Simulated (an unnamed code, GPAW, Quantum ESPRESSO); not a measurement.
# Monolayer MgCl2: surface electronic structure, part 5 of 9

Aim: the bands that angle-resolved photoemission would see on monolayer MgCl2, and the vacuum level.

unnamed code, Quantum ESPRESSO 7.5 and GPAW 26.7.0; DFT, LDA, plane-wave PAW, default files, scalar-relativistic (the session's first sound run).

So far. Step 2 (The crystal that the slab is cut from): At this lattice the functional leaves a pressure of -3.1 GPa, which narrows the bands against the functional's own equilibrium. Step 4 (Layer-resolved bands, DOS and potential): The largest force component on a free atom is 0.078 eV/Å. The relaxation held a dispersion term that this run leaves out, so the two needn't agree; the term doesn't enter the levels.

**7. Projected DOS and spectra**

Level of this step: DFT, LDA, plane waves, ultrasoft GBRV pseudopotentials, scalar-relativistic (Quantum ESPRESSO).

projwfc.x splits the states by atom and shell, which the spectra need, since each shell has its own cross section.

projwfc.in

```
&projwfc
  prefix = 'pes'
  outdir = './tmp'
  filpdos = 'pes'
  ngauss = 0
  degauss = 0.00882
  DeltaE = 0.05
  Emin = -31.51
  Emax = 10.49
/
```

Launch:

```
OMP_NUM_THREADS=1 mpirun -n 4 projwfc.x -in projwfc.in > projwfc.out
```

Log:

```text
[banner, memory and clock lines left out]
Program PROJWFC v.7.5 starts

          URL

     ./tmp/pes.save/

     IMPORTANT: XC functional enforced from input :
     Exchange-correlation= PZ
                           (   1   1   0   0   0   0   0)
     Any further DFT definition will be discarded
     Please, verify this is what you really want

     negative rho (up, down):  5.620E-02 0.000E+00

     Gaussian broadening (read from input): ngauss,degauss=   0    0.008820

     Calling projwave ....
     one sub-group per band group will be used

     linear algebra parallelized on   4 procs

  Problem Sizes
  natomwfc =           26
  nx       =           13
  nbnd     =           34
  nkstot   =           15
  npwx     =         2824
  nkb      =          110

     Atomic states used for projection
     (read from pseudopotential files):

     state #   1: atom   1 (Cl ), wfc  1 (l=0 m= 1)
     state #   2: atom   1 (Cl ), wfc  2 (l=1 m= 1)
     state #   3: atom   1 (Cl ), wfc  2 (l=1 m= 2)
     state #   4: atom   1 (Cl ), wfc  2 (l=1 m= 3)
     state #   5: atom   2 (Cl ), wfc  1 (l=0 m= 1)
     state #   6: atom   2 (Cl ), wfc  2 (l=1 m= 1)
     state #   7: atom   2 (Cl ), wfc  2 (l=1 m= 2)
     state #   8: atom   2 (Cl ), wfc  2 (l=1 m= 3)
     state #   9: atom   3 (Mg ), wfc  1 (l=0 m= 1)
     state #  10: atom   3 (Mg ), wfc  2 (l=1 m= 1)
     state #  11: atom   3 (Mg ), wfc  2 (l=1 m= 2)
     state #  12: atom   3 (Mg ), wfc  2 (l=1 m= 3)
     state #  13: atom   3 (Mg ), wfc  3 (l=0 m= 1)
     state #  14: atom   4 (Mg ), wfc  1 (l=0 m= 1)
     state #  15: atom   4 (Mg ), wfc  2 (l=1 m= 1)
     state #  16: atom   4 (Mg ), wfc  2 (l=1 m= 2)
     state #  17: atom   4 (Mg ), wfc  2 (l=1 m= 3)
     state #  18: atom   4 (Mg ), wfc  3 (l=0 m= 1)
     state #  19: atom   5 (Cl ), wfc  1 (l=0 m= 1)
     state #  20: atom   5 (Cl ), wfc  2 (l=1 m= 1)
     state #  21: atom   5 (Cl ), wfc  2 (l=1 m= 2)
     state #  22: atom   5 (Cl ), wfc  2 (l=1 m= 3)
     state #  23: atom   6 (Cl ), wfc  1 (l=0 m= 1)
     state #  24: atom   6 (Cl ), wfc  2 (l=1 m= 1)
     state #  25: atom   6 (Cl ), wfc  2 (l=1 m= 2)
     state #  26: atom   6 (Cl ), wfc  2 (l=1 m= 3)

 k =   0.0000000000  0.0000000000  0.0000000000
==== e(   1) =   -77.68679 eV ====
     psi = 0.497*[#   9]+0.497*[#  14]+0.001*[#   2]+0.001*[#  13]+0.001*[#  18]
          +0.001*[#  24]
    |psi|^2 = 1.000
==== e(   2) =   -77.68446 eV ====
     psi = 0.497*[#   9]+0.497*[#  14]+0.001*[#   7]+0.001*[#  21]+0.001*[#   3]
          +0.001*[#  25]
    |psi|^2 = 1.000
==== e(   3) =   -45.16768 eV ====
     psi = 0.402*[#  11]+0.402*[#  16]+0.097*[#  10]+0.097*[#  15]
    |psi|^2 = 1.000
==== e(   4) =   -45.14215 eV ====
     psi = 0.318*[#  11]+0.318*[#  16]+0.182*[#  10]+0.182*[#  15]
    |psi|^2 = 1.000
==== e(   5) =   -45.13909 eV ====
     psi = 0.500*[#  12]+0.500*[#  17]
    |psi|^2 = 1.000
==== e(   6) =   -45.13586 eV ====
     psi = 0.500*[#  12]+0.500*[#  17]
    |psi|^2 = 1.000
==== e(   7) =   -45.08850 eV ====
     psi = 0.402*[#  10]+0.402*[#  15]+0.096*[#  11]+0.096*[#  16]
    |psi|^2 = 1.000
==== e(   8) =   -45.07500 eV ====
     psi = 0.318*[#  10]+0.318*[#  15]+0.182*[#  11]+0.182*[#  16]
    |psi|^2 = 1.000
==== e(   9) =   -18.99402 eV ====
     psi = 0.338*[#   5]+0.338*[#  19]+0.123*[#  13]+0.123*[#  18]+0.035*[#   1]
          +0.035*[#  23]+0.001*[#   2]+0.001*[#   6]+0.001*[#  20]+0.001*[#  24]

    |psi|^2 = 0.999
==== e(  10) =   -18.53322 eV ====
     psi = 0.496*[#   5]+0.496*[#  19]
    |psi|^2 = 0.996
==== e(  11) =   -17.44307 eV ====
     psi = 0.491*[#   1]+0.491*[#  23]+0.004*[#   6]+0.004*[#  20]+0.003*[#   2]
          +0.003*[#  24]
    |psi|^2 = 0.997
==== e(  12) =   -17.28821 eV ====
     psi = 0.412*[#   1]+0.412*[#  23]+0.075*[#   5]+0.075*[#  19]+0.012*[#  13]
          +0.012*[#  18]
    |psi|^2 = 0.998
==== e(  13) =    -8.87036 eV ====
     psi = 0.281*[#   7]+0.281*[#  21]+0.120*[#  13]+0.120*[#  18]+0.095*[#   3]
          +0.095*[#  25]
    |psi|^2 = 0.995
==== e(  14) =    -7.98380 eV ====
     psi = 0.267*[#   6]+0.267*[#  20]+0.148*[#   2]+0.148*[#  24]+0.043*[#  13]
          +0.043*[#  18]+0.021*[#   5]+0.021*[#  19]+0.014*[#   1]+0.014*[#  23]
          +0.002*[#   9]+0.002*[#  14]
    |psi|^2 = 0.989
==== e(  15) =    -7.47793 eV ====
     psi = 0.314*[#   7]+0.314*[#  21]+0.178*[#   3]+0.178*[#  25]
    |psi|^2 = 0.984
==== e(  16) =    -7.14067 eV ====
     psi = 0.284*[#   6]+0.284*[#  20]+0.192*[#   2]+0.192*[#  24]+0.007*[#   1]
          +0.007*[#  23]+0.002*[#   5]+0.002*[#  19]
    |psi|^2 = 0.972
[...]
psi = 0.457*[#   8]+0.457*[#  22]+0.034*[#   4]+0.034*[#  26]
[...]
psi = 0.495*[#   8]+0.495*[#  22]
[...]
psi = 0.290*[#   2]+0.290*[#  24]+0.206*[#   6]+0.206*[#  20]
[...]
psi = 0.294*[#   2]+0.294*[#  24]+0.196*[#   6]+0.196*[#  20]+0.002*[#  13]
          +0.002*[#  18]+0.002*[#   1]+0.002*[#  23]
[...]
psi = 0.312*[#   3]+0.312*[#  25]+0.181*[#   7]+0.181*[#  21]
[...]
psi = 0.364*[#   3]+0.364*[#  25]+0.130*[#   7]+0.130*[#  21]
[...]
psi = 0.495*[#   4]+0.495*[#  26]
[...]
psi = 0.462*[#   4]+0.462*[#  26]+0.036*[#   8]+0.036*[#  22]
[...]
psi = 0.291*[#  13]+0.291*[#  18]+0.060*[#   5]+0.060*[#  19]+0.044*[#   2]
          +0.044*[#  24]+0.033*[#   1]+0.033*[#  23]+0.026*[#   6]+0.026*[#  20]

[...]
psi = 0.001*[#   2]+0.002*[#   5]+0.002*[#  19]+0.001*[#  24]+0.001*[#   6]
          +0.001*[#  20]
[...]
psi = 0.243*[#  13]+0.243*[#  18]+0.071*[#   7]+0.071*[#  21]+0.023*[#   3]
          +0.023*[#  25]+0.002*[#   9]+0.002*[#  14]
[...]
psi = 0.008*[#  13]+0.008*[#  18]+0.002*[#   6]+0.002*[#  20]
[...]
psi = 0.001*[#   2]+0.001*[#  24]
[...]
psi = 0.006*[#  13]+0.006*[#  18]+0.001*[#   5]+0.001*[#  19]
[...]
psi = 0.004*[#   2]+0.004*[#  24]+0.001*[#   6]+0.001*[#  20]
[...]
psi = 0.001*[#  13]+0.001*[#  18]
[...]
k =   0.0000000000  0.2192196351  0.0000000000
[...]
psi = 0.497*[#   9]+0.497*[#  14]+0.001*[#   2]+0.001*[#  24]
[...]
psi = 0.497*[#   9]+0.497*[#  14]+0.001*[#   7]+0.001*[#  21]+0.001*[#   3]
          +0.001*[#  13]+0.001*[#  18]+0.001*[#  25]
[...]
psi = 0.402*[#  11]+0.402*[#  16]+0.097*[#  10]+0.097*[#  15]
[...]
+0.005*[#   5]+0.005*[#  19]+0.003*[#   1]+0.003*[#  23]
[...]
+0.001*[#   5]+0.001*[#  19]
[...]
+0.015*[#   3]+0.015*[#  25]+0.011*[#   7]+0.011*[#  21]
[...]
+0.006*[#   2]+0.006*[#  24]+0.001*[#   1]+0.001*[#  23]
[...]
+0.002*[#   3]+0.002*[#  25]
[...]
+0.002*[#   3]+0.002*[#  25]+0.001*[#   5]+0.001*[#  19]
[...]
k =   0.2500000000  0.2192196351  0.0000000000
[...]
+0.002*[#   2]+0.002*[#  24]+0.002*[#  13]+0.002*[#  18]
[...]
+0.014*[#   4]+0.014*[#  26]+0.002*[#  13]+0.002*[#  18]
[...]
+0.003*[#   4]+0.003*[#  26]+0.001*[#  13]+0.001*[#  18]
[...]
+0.001*[#   7]+0.001*[#  21]
[...]
+0.001*[#   2]+0.001*[#  24]
[...]
+0.001*[#  20]+0.001*[#  25]
[...]
+0.002*[#  20]+0.002*[#  23]+0.001*[#   5]+0.001*[#  19]
[...]
k =   0.2500000000  0.4384392701  0.0000000000
[...]
+0.001*[#   4]+0.001*[#  26]
[...]
+0.001*[#   5]+0.001*[#  19]
[...]
k =   0.2500000000  0.6576589052  0.0000000000
[...]
+0.005*[#  13]+0.005*[#  18]
[...]
k =   0.2500000000 -0.8768785403  0.0000000000
[...]
k =  -0.5000000000  0.0000000000  0.0000000000
[...]
k =  -0.5000000000  0.2192196351  0.0000000000
[...]
+0.002*[#  13]+0.002*[#  18]+0.001*[#   4]+0.001*[#  26]
[...]
+0.002*[#  13]+0.002*[#  18]+0.001*[#   4]+0.001*[#  26]
[...]
+0.001*[#   7]+0.001*[#  21]
[...]
+0.001*[#   7]+0.001*[#  21]
[...]
k =  -0.5000000000  0.4384392701  0.0000000000
[...]
+0.002*[#   1]+0.002*[#  23]+0.001*[#   2]+0.001*[#  24]
[...]
+0.002*[#   1]+0.002*[#  23]+0.001*[#   2]+0.001*[#  24]
[...]
+0.004*[#   4]+0.004*[#  26]+0.002*[#   5]+0.002*[#  19]
[...]
+0.004*[#   4]+0.004*[#  26]+0.002*[#   5]+0.002*[#  19]
[...]
+0.003*[#   7]+0.003*[#  21]+0.002*[#  13]+0.002*[#  18]
[...]
+0.003*[#   7]+0.003*[#  21]+0.002*[#  13]+0.002*[#  18]
[...]
k =  -0.5000000000  0.6576589052  0.0000000000
[...]
psi = 0.498*[#   9]+0.498*[#  14]
[...]
psi = 0.498*[#   9]+0.498*[#  14]
[...]
psi = 0.499*[#  12]+0.499*[#  17]
[...]
psi = 0.499*[#  12]+0.499*[#  17]
[...]
+0.008*[#  19]+0.002*[#   2]+0.002*[#  24]
[...]
+0.008*[#  19]+0.002*[#   2]+0.002*[#  24]
[...]
+0.004*[#   6]+0.004*[#  20]
[...]
+0.004*[#   6]+0.004*[#  20]
[...]
+0.002*[#   3]+0.002*[#  25]
[...]
+0.002*[#   3]+0.002*[#  25]
[...]
+0.002*[#  20]+0.001*[#   9]+0.001*[#  14]
[...]
+0.002*[#  20]+0.001*[#   9]+0.001*[#  14]
[...]
+0.003*[#  20]+0.002*[#   3]+0.002*[#  25]
[...]
+0.003*[#  20]+0.002*[#   3]+0.002*[#  25]
[...]
k =  -0.5000000000 -0.8768785403  0.0000000000
[...]
psi = 0.497*[#   9]+0.497*[#  14]
[...]
psi = 0.497*[#   9]+0.497*[#  14]
[...]
psi = 0.499*[#  12]+0.499*[#  17]
[...]
psi = 0.499*[#  12]+0.499*[#  17]
[...]
psi = 0.366*[#  10]+0.366*[#  15]+0.133*[#  11]+0.133*[#  16]
[...]
psi = 0.366*[#  10]+0.366*[#  15]+0.133*[#  11]+0.133*[#  16]
[...]
psi = 0.496*[#   5]+0.496*[#  19]+0.002*[#   6]+0.002*[#  20]
[...]
psi = 0.496*[#   5]+0.496*[#  19]+0.002*[#   6]+0.002*[#  20]
[...]
+0.028*[#  25]+0.027*[#   2]+0.027*[#  24]+0.008*[#   1]+0.008*[#  23]

[...]
+0.028*[#  25]+0.027*[#   2]+0.027*[#  24]+0.008*[#   1]+0.008*[#  23]

[...]
+0.107*[#  20]+0.003*[#   5]+0.003*[#  19]
[...]
+0.107*[#  20]+0.003*[#   5]+0.003*[#  19]
[...]
+0.010*[#  26]
[...]
+0.010*[#  26]
[...]
+0.005*[#  22]+0.003*[#   1]+0.003*[#  23]+0.002*[#  13]+0.002*[#  18]

[...]
+0.005*[#  22]+0.003*[#   1]+0.003*[#  23]+0.002*[#  13]+0.002*[#  18]

[...]
+0.085*[#  22]+0.011*[#  13]+0.011*[#  18]+0.001*[#   1]+0.001*[#  23]

[...]
+0.085*[#  22]+0.011*[#  13]+0.011*[#  18]+0.001*[#   1]+0.001*[#  23]

[...]
psi = 0.350*[#   4]+0.350*[#  26]+0.090*[#   6]+0.090*[#  20]+0.056*[#   7]
          +0.056*[#  21]
[...]
psi = 0.350*[#   4]+0.350*[#  26]+0.090*[#   6]+0.090*[#  20]+0.056*[#   7]
          +0.056*[#  21]
[...]
psi = 0.273*[#  13]+0.273*[#  18]+0.023*[#   8]+0.023*[#  22]+0.022*[#   2]
          +0.022*[#  24]+0.011*[#   1]+0.011*[#   3]+0.011*[#  23]+0.011*[#  25]
          +0.001*[#   9]+0.001*[#  14]
[...]
psi = 0.273*[#  13]+0.273*[#  18]+0.023*[#   8]+0.023*[#  22]+0.022*[#   2]
          +0.022*[#  24]+0.011*[#   1]+0.011*[#   3]+0.011*[#  23]+0.011*[#  25]
          +0.001*[#   9]+0.001*[#  14]
[...]
==== e(  27) =     2.31043 eV ====
     psi = 0.006*[#   7]+0.006*[#  21]+0.002*[#   6]+0.002*[#  20]
    |psi|^2 = 0.017
==== e(  28) =     2.31043 eV ====
     psi = 0.006*[#   7]+0.006*[#  21]+0.002*[#   6]+0.002*[#  20]
    |psi|^2 = 0.017
==== e(  29) =     3.38402 eV ====
     psi = 0.019*[#  13]+0.019*[#  18]+0.013*[#   8]+0.013*[#  22]+0.010*[#   2]
          +0.010*[#  24]
    |psi|^2 = 0.085
==== e(  30) =     3.38402 eV ====
     psi = 0.019*[#  13]+0.019*[#  18]+0.013*[#   8]+0.013*[#  22]+0.010*[#   2]
          +0.010*[#  24]
    |psi|^2 = 0.085
==== e(  31) =     4.53582 eV ====
     psi = 0.003*[#   6]+0.003*[#  20]+0.003*[#   4]+0.003*[#  26]
    |psi|^2 = 0.013
==== e(  32) =     4.53582 eV ====
     psi = 0.003*[#   6]+0.003*[#  20]+0.003*[#   4]+0.003*[#  26]
    |psi|^2 = 0.013
==== e(  33) =     6.18817 eV ====
     psi = 0.011*[#  13]+0.011*[#  18]+0.003*[#   2]+0.003*[#  24]+0.002*[#   8]
          +0.002*[#  22]
    |psi|^2 = 0.036
==== e(  34) =     6.18821 eV ====
     psi = 0.011*[#  13]+0.011*[#  18]+0.003*[#   2]+0.003*[#  24]+0.002*[#   8]
          +0.002*[#  22]
    |psi|^2 = 0.036

Lowdin Charges:

     Atom #   1: total charge =   7.6317, s =  1.9371,
     Atom #   1: total charge =   7.6317, p =  5.6947, pz=  1.8646, px=  1.8604, py=  1.9696,
     Atom #   2: total charge =   7.6212, s =  1.9311,
     Atom #   2: total charge =   7.6212, p =  5.6901, pz=  1.9378, px=  1.8787, py=  1.8736,
     Atom #   3: total charge =   8.5502, s =  2.5505,
     Atom #   3: total charge =   8.5502, p =  5.9998, pz=  2.0000, px=  1.9999, py=  1.9999,
     Atom #   4: total charge =   8.5502, s =  2.5505,
     Atom #   4: total charge =   8.5502, p =  5.9998, pz=  2.0000, px=  1.9999, py=  1.9999,
     Atom #   5: total charge =   7.6212, s =  1.9311,
     Atom #   5: total charge =   7.6212, p =  5.6901, pz=  1.9378, px=  1.8787, py=  1.8736,
     Atom #   6: total charge =   7.6317, s =  1.9371,
     Atom #   6: total charge =   7.6317, p =  5.6947, pz=  1.8646, px=  1.8604, py=  1.9696,
     Spilling Parameter:   0.0082
```

Numbers from this step:

| Property | Result |
| --- | --- |
| gap from the DOS mesh | 4.595 eV |
| share of occupied states in no projected shell | 0.0119 of the occupied states in the window |

This run's widths, added to any smearing of the DOS itself: Gaussian 0.15 eV, Lorentzian 0.05 eV plus 0.08 an eV of depth. The intensity by binding energy, zero at the valence-band maximum; values in % of the maximum within 13 eV:

```
binding energy (eV)  21.2 eV  60 eV  1486.7 eV  8047.8 eV
                 -1    0.816  0.938       1.11      0.488
                  0     11.3   11.5       11.5       2.34
                  1     40.0   40.1       40.2       7.68
                  2     52.1   52.6       53.1       10.7
                  3     44.6   44.8       46.4       10.2
                  4     32.4   36.2       41.1       15.4
                  5     11.3   12.9       14.7       5.67
                  6     1.46   1.98       2.69       1.66
                  7    0.629   1.20       2.00       1.70
                  8    0.366   1.12       2.18       2.16
                  9    0.243   1.34       2.86       3.08
                 10    0.174   1.93       4.36       4.89
                 11    0.131   3.44       8.03       9.18
                 12        -   8.71       20.6       23.8
                 13        -   37.4       88.4        103
                 14        -   36.8       88.6        103
                 15        -   24.1       58.2       67.4
                 16        -   6.62       15.9       18.4
```

Spectra as before, but with a recipe of its own (widths, and in some runs the light), which changes peak heights and what is resolved: Gaussian 0.15 eV, Lorentzian 0.05 eV plus 0.08 times the binding energy, linear light, analyser at 0°, emission 0° from the normal, Fermi edge at 77 K; some photon energies differ too.

(Part 5 of 9 ends here.)

[Logs are printed without paths, hosts, clocks, repeated set-up lines and the standing remarks that a program may print on its own settings, such as how far it seeks lower states.]

[Hosts, paths, dates, database ids (printed as entryN), source tags and the programs' standing remarks are cut or masked in the printed files.]

[Maps of the electrostatic potential energy from the unnamed code leave out the sawtooth potential of an applied field or a dipole correction, so their vacuum need not be flat; work functions include it.]
